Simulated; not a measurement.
# SiC (P6_3mc): Li_i (void), q = +1, part 2 of 2

One charge state (+1) of a interstitial in SiC (P6_3mc), run in a cell of 108 host atoms with 1 Li put in.

Plane-wave PAW DFT, r2SCAN; relaxation and single points of a defect supercell at fixed charge in a uniform background.

So far: Starting point; Relaxation, r2SCAN.

**3. Levels and charges at this geometry**

Level of this step: plane-wave PAW DFT, r2SCAN; single point of a charged defect supercell on the structure relaxed with r2SCAN; PAW set soft_1.

Defect states can disperse in a cell of this size, so the energy is taken again at a 2×2×2 shifted mesh, on the relaxed structure. This run also reports how far each state near the gap is spread.

The sampling is now a 2×2×2 shifted mesh.

File qp1.point/input.yaml:

```yaml
crystal:
  checkpoint: "../qp1.relax.run"
  host: checkpoint
total_charge: 1
basis:
  ecutwfc: 500
  xc_grid: 2
hamiltonian:
  xc: r2scan
  pseudopotentials: { kind: paw, paw: { folder: soft_1 } }
kpoints:
  mp_grid: { grid: [2, 2, 2], shift: [0.5, 0.5, 0.5] }
scf:
  occupations: { method: fermi_dirac, width: 0.01 }
  max_iter: 60
output:
  forces: true
  eigenvalues: true
  charged_corrections:
    epsilon: [7.09, 7.09, 7.35]
    static_epsilon: [10.43, 10.43, 10.95]
    defect_position: [0.111111, 0.222222, 0.437048]
  eigenstates: { localisation: true }
  populations: true
  band_densities: [{ bands: [v1, v1] }, { bands: [c1, c1] }]
  write_density: true
  write_potential: true
  volumetric_format: npy
  elf: true
checkpoint:
  read: "../qp1.relax.run"
  write: "../qp1.point.run"
  compress: false
  write_wavefunctions: false
  write_every: 100000
```

Run with:

```sh
> dft run input.yaml --threads 4 --pin off --max-ram 15073MiB --backend cpu --events-out ev --progress --plain --runs-dir out
```

Numbers of over 12 decimals in the logs are rounded to 6 here.

Output:

```text
[...]
crystal.checkpoint: the structure is that of <dir>, a `relax` run, at its step 6: its result, under r2scan at a charge of 1 e; 109 atoms read, 0 with a starting moment; crystal.structure_sha256 for this input is
[...]
Crystal: 109 atoms, lattice volume = 1116.095 Å³
Basis set: ecut = 500 eV, 28399 PW (Γ), exchange–correlation on 144×144×240 points (8 copies of the dense FFT grid, shifted against one another)
Bands: 326, of which v1, the nominal top of the filled ones, is band 217 counted from 1 (216 counted from 0)
Symmetry: 1 space group operations
[...]
k-points: 4 of 8 (time reversal used)
[...]
SCF iter   6: F=-48346.356846 eV  HF=-48346.356846 eV  |F-HF|=4.56e-9  |Δ(HF+E_count)|=   1.94e-7  Δρ=1.66e-6  dr2=2.77e-8  dr2_τ=2.24e-9  ethr=2.30e-11  ⟨swp⟩=15.0  Hψ=10384  notcnv=0
SCF 1 converged in 6 iterations: F = -48346.356846 eV  dr2 = 2.77e-8
[...]
SCF converged after 6 iterations
Free energy (F): -48346.356846 eV
[...]
Internal energy: -48346.356846 eV  (E = F + TS)
E sigma→0 (E₀):  -48346.356846 eV
Fermi energy:    10.751997 eV
[...]
--- Forces (eV/Å), atoms counted from 1 ---
  atom   1  Si     0.04295493    -0.02299192     0.03302032
  atom   2  Si    -0.01049917     0.00906905     0.00999510
  [... 2 atoms left out ...]
  atom   5  Si     0.05079164     0.01303025     0.02225566
  [... 2 atoms left out ...]
  atom   8  C      0.04077091     0.02515201     0.00718773
  [... 2 atoms left out ...]
  atom  11  C     -0.03123702     0.01398855    -0.02215665
  [... 5 atoms left out ...]
  atom  17  Si     0.04117563    -0.02262667     0.02104439
  [... 2 atoms left out ...]
  atom  20  C      0.06238676    -0.03750455    -0.02923489
  [... 2 atoms left out ...]
  atom  23  C     -0.02852871     0.01399171    -0.01934574
  [... 29 atoms left out ...]
  atom  53  Si     0.01198971    -0.05118341     0.01908408
  [... 2 atoms left out ...]
  atom  56  C      0.00045549    -0.04617421     0.00777959
  [... 26 atoms left out ...]
  atom  83  C     -0.02878291     0.01389166    -0.01974463
  [... 25 atoms left out ...]
  atom 109  Li     0.03405949    -0.02209019    -0.02241088
  max |Σ_I F_I| component: 6.67e-2 eV/Å
[...]
F Makov-Payne    = n/a  (the rows are of the electrons' constant alone; dft place-levels tells what screens the charge)
[...]
--- Band table (eV) ---
[...]
[... further k-points left out ...]
--- Löwdin populations: 109 sites ---
  site symbol       q [e]
     0     Si      2.9254
     1     Si      2.9713
  [... 2 atoms left out ...]
     4     Si      3.0166
  [... 2 atoms left out ...]
     7      C      5.0153
  [... 2 atoms left out ...]
    10      C      4.9616
  [... 5 atoms left out ...]
    16     Si      3.0170
  [... 2 atoms left out ...]
    19      C      5.0151
  [... 2 atoms left out ...]
    22      C      4.9621
  [... 29 atoms left out ...]
    52     Si      3.0166
  [... 2 atoms left out ...]
    55      C      5.0154
  [... 26 atoms left out ...]
    82      C      4.9621
  [... 25 atoms left out ...]
   108     Li      2.1630
  spilling = 0.010151 (of n_electrons = 434.000000)
--- Band densities, each state counted as filled ---
  window                                       electrons  max residual (eV)  cut levels
  bands: [v1, v1]                               2.000000             3.2e-9           0
  bands: [c1, c1]                               2.000000             3.1e-4           0
```

Run time: 3.3 min. Hardware: 4 threads of Arm Neoverse V2, shared host; peak memory 8 GiB; 13 min of CPU time.

In the SCF lines HF is the Harris–Foulkes energy and dr2 the Hartree energy of the density residual, in eV; the loop may stop once dr2 is under the threshold and the program's other checks hold. Hψ counts applications of the Hamiltonian.

Under r2SCAN at a 2×2×2 shifted mesh the largest force component on this structure is 0.07 eV/Å.

From eigenstates.tsv, first k-point; energies on the run's zero. The participation number counts the atoms that a state is spread over, of 109; bands count from 0.

```tsv
spin	band	energy (eV)	occupation	participation	largest share on	share
both	211	8.733	2.00	63.5	C96	0.03
both	212	8.814	2.00	72.2	C104	0.03
both	213	8.977	2.00	80.1	C57	0.02
both	214	8.986	2.00	79.8	C34	0.02
both	215	9.082	2.00	69.1	C7	0.02
both	216	9.208	2.00	78.7	C67	0.02
both	217	12.265	0.00	97.6	Si75	0.02
both	218	12.281	0.00	99.2	Si3	0.02
both	219	12.546	0.00	94.9	Si4	0.02
both	220	12.571	0.00	96.2	Si16	0.02
both	221	12.837	0.00	104.8	Si89	0.01
```

Under r2SCAN at the first k-point of a 2×2×2 shifted mesh, the highest filled state is spread over 79 of 109 atoms, and the lowest empty one, 3.06 eV above it, is spread over 98 of 109 atoms.

Löwdin populations of the atoms near the centre, and their excess over far atoms of the same element, which can also hold differences between inequivalent host sites (the log counts sites from 0):

```tsv
atom	distance from the centre (Å)	electrons	excess
Li109	0.16	2.163	-
C56	2.01	5.015	0.042
C8	2.01	5.015	0.042
C20	2.02	5.015	0.042
Si53	2.11	3.017	0.081
Si5	2.11	3.017	0.082
Si17	2.12	3.017	0.082
C11	2.37	4.962	-0.012
```

Smooth density of the highest filled band in the ac plane at fractional y = 0.222, through the centre, with atoms of Si and C and Li within 0.45 Å of it.

Values in units of 1e-2 Å⁻³, 13 rows by 16 columns, each cell a mean:
```
0.1 0.1 0.0 0.1 0.1 0.1 0.1 0.1 0.0 0.1 0.1 0.1 0.1 0.0 0.1 0.1
0.2 0.1 0.1 0.4 0.6 0.3 0.1 0.0 0.3 0.6 0.4 0.2 0.0 0.2 0.5 0.5
0.1 0.2 0.2 0.2 0.2 0.1 0.2 0.2 0.1 0.2 0.1 0.1 0.2 0.1 0.2 0.1
0.3 0.9 0.7 0.2 0.0 0.2 0.7 0.8 0.3 0.1 0.1 0.5 1.0 0.5 0.1 0.0
0.1 0.2 0.4 0.2 0.0 0.1 0.1 0.3 0.2 0.1 0.0 0.1 0.3 0.3 0.1 0.0
0.0 0.0 0.0 0.0 0.1 0.1 0.0 0.0 0.0 0.1 0.1 0.0 0.0 0.0 0.1 0.1
0.1 0.0 0.0 0.0 0.1 0.1 0.0 0.0 0.0 0.1 0.1 0.0 0.0 0.0 0.0 0.1
0.0 0.0 0.0 0.0 0.1 0.1 0.0 0.0 0.0 0.1 0.1 0.0 0.0 0.0 0.1 0.1
0.0 0.0 0.0 0.1 0.1 0.1 0.0 0.0 0.0 0.2 0.1 0.0 0.0 0.0 0.1 0.1
0.1 0.0 0.0 0.0 0.1 0.1 0.0 0.0 0.0 0.1 0.1 0.1 0.0 0.0 0.0 0.1
0.2 0.1 0.1 0.2 0.3 0.2 0.1 0.0 0.1 0.3 0.3 0.1 0.0 0.1 0.2 0.3
0.1 0.3 0.4 0.1 0.0 0.0 0.2 0.5 0.2 0.1 0.0 0.1 0.4 0.4 0.1 0.0
0.5 1.2 1.1 0.4 0.1 0.3 1.1 1.2 0.7 0.1 0.2 0.8 1.3 0.9 0.3 0.1
```
Columns run along a (9.2 Å), rows up along c (15.1 Å). Atoms in or near the plane, at fractional coordinates: Si at (0.11, 0.83), Si at (0.11, 0.17), C at (0.11, 0.71), C at (0.11, 0.04), Si at (0.44, 0.83), Si at (0.44, 0.17), C at (0.44, 0.71), C at (0.44, 0.04), Si at (0.78, 0.83), Si at (0.78, 0.17), C at (0.78, 0.71), C at (0.78, 0.04), Li at (0.11, 0.43).

Smooth density of the lowest empty band in the ac plane at fractional y = 0.222, through the centre, with atoms of Si and C and Li within 0.45 Å of it.

Ten steps, logarithmic in the rise over the least value, from '_' (0.08 × 1e-3 Å⁻³) to '@' (8.34 × 1e-3 Å⁻³), each cell a mean:
```
++==::::==++****++==--::--++**######++::..--==++****
++++++++==========++++************++========--====++
==++****++==::::--==**####**++------==++++++++--::--
========++++====----====++++++++++++========++======
****====******++++++==--++############++--==++++++**
****++++******++====++******########**++++**********
**%%%%%%##**++==--++%%%%%%##********++**##%%##++++++
##%%%%##++++##%%####%%%%%%**====**############**####
%%**++--==##@@@@@@%%**++====++########++--==**%%@@@@
**++::__--**%%%%%%##++::__::==******++--__::++##%%##
++++======++**********++++====++****++======++++++++
##%%##########++**%%@@@@@@%%%%**++**######%%%%##****
%%%%%%%%####**++##@@@@@@@@@@%%##==**##%%%%%%%%##****
**++**##========**##%%%%%%%%##****************++++**
----****==--======----========++++==------------====
++******++++++++**************++++++++++++++++++++++
##########++====**%%%%@@@@%%%%**++****########**++++
**##%%%%##**==--**##@@@@@@%%##==..==**########++--==
**##%%%%##++==----**%%@@@@##++====++**######**==::==
****++++++**************++==--==++++**++++++++++++++
****++==**######%%%%##++==++++++++****++--++######**
++++======++********++============++++++--==++****++
==####****==------==**######==..::--==++**##**==--::
++########**++++====**##%%##********====**##**++++++
```
Columns run along a (9.2 Å), rows up along c (15.1 Å). Atoms in or near the plane, at fractional coordinates: Si at (0.11, 0.83), Si at (0.11, 0.17), C at (0.11, 0.71), C at (0.11, 0.04), Si at (0.44, 0.83), Si at (0.44, 0.17), C at (0.44, 0.71), C at (0.44, 0.04), Si at (0.78, 0.83), Si at (0.78, 0.17), C at (0.78, 0.71), C at (0.78, 0.04), Li at (0.11, 0.43).

Valence density in the ac plane at fractional y = 0.222, through the centre, with atoms of Si and C and Li within 0.45 Å of it. It is the smooth field of the valence electrons, not physical close to the nuclei.

Ten steps, logarithmic in the rise over the least value, from '0' (0.0 e/Å³) to '9' (5.6 e/Å³), each cell a mean:
```
33333333333333333333333333
22111233322112233221112233
43333444443333444443334444
44323444443224444443234444
33333332333333322333333322
34665321235664311245654211
46776533356776433457775433
56666543456666533456665433
33333333333333333333433333
21001233321001233211012333
32101345431012455421013455
42112455542113455432123455
32442234321001334321012333
25996233320001233210001233
43664345431012455431013455
43112455542112455432123455
31001234321012334321012343
21111233321112233221112233
43333444443333444443334444
44223444443234444443234444
33333332333333322333333322
34665321235664311245654211
46776533356776433457775433
56666543456666543456765433
```
Columns run along a (9.2 Å), rows up along c (15.1 Å). Atoms in or near the plane, at fractional coordinates: Si at (0.11, 0.83), Si at (0.11, 0.17), C at (0.11, 0.71), C at (0.11, 0.04), Si at (0.44, 0.83), Si at (0.44, 0.17), C at (0.44, 0.71), C at (0.44, 0.04), Si at (0.78, 0.83), Si at (0.78, 0.17), C at (0.78, 0.71), C at (0.78, 0.04), Li at (0.11, 0.43).

From the caveats of place-levels on the r2SCAN run of this state at a 2×2×2 shifted mesh, each cut to its opening words:

- charge +1: how wide its charge is, is not read beside other atoms or cores, and a band state would take no correction

**4. Results**

| Property | Result |
| --- | --- |
| charge | +1 |
| total moment | none, the run has no spin polarisation |
| energy gained in the first finished relaxation of this state as set up | 5.04 eV, from the start as set up |
| largest displacement from the places given at the start | 0.17 Å |
| neighbours of Li109 | C 1.94, C 1.94, C 1.94, Si 2.19, Si 2.20, Si 2.20 Å |
| highest filled state at the first k-point | spread over 79 of 109 atoms |
| lowest empty state at the first k-point | 3.06 eV above it, spread over 98 of 109 atoms |

At charge +1 the cell relaxes by 5.04 eV from its start (a figure that depends in part on that start) in its first finished relaxation; after the last one (r2SCAN) atoms stand up to 0.17 Å from the places given at the start; at the first k-point the highest filled state is spread over 79 of 109 atoms and the lowest empty one lies 3.06 eV above it. place-levels (r2SCAN) holds charge +1 at 0 μB, and puts (+1/0) at 2.40 eV (with band filling) above the valence top, with a gap of 2.37 eV. The energy fell by 5.036 eV from the randomly displaced start; against the sites as typed, Li109 ends farthest off, by 0.17 Å, once the mean shift is taken out. Against a neutral run at the same places, place-levels reads the difference in charge as wide (3.80 Å where it is widest against the cell, wide from 1.39 Å); the carrier so read can be that of either run. Keep in mind: r2SCAN makes the gap too small and tends to spread out bound carriers.

[Logs are printed without paths, hosts, clocks, repeated set-up lines and the standing remarks that a program may print on its own settings, such as how far it seeks lower states.]

[Hosts, paths, dates, database ids (printed as entryN), source tags and the programs' standing remarks are cut or masked in the printed files.]

[A defect's name tells the site on which it was built; relaxed atoms can leave that site.]

[For some hosts the program warned that the k-mesh of the response run may be too coarse for force constants and the static dielectric constant; such warnings are not shown here.]
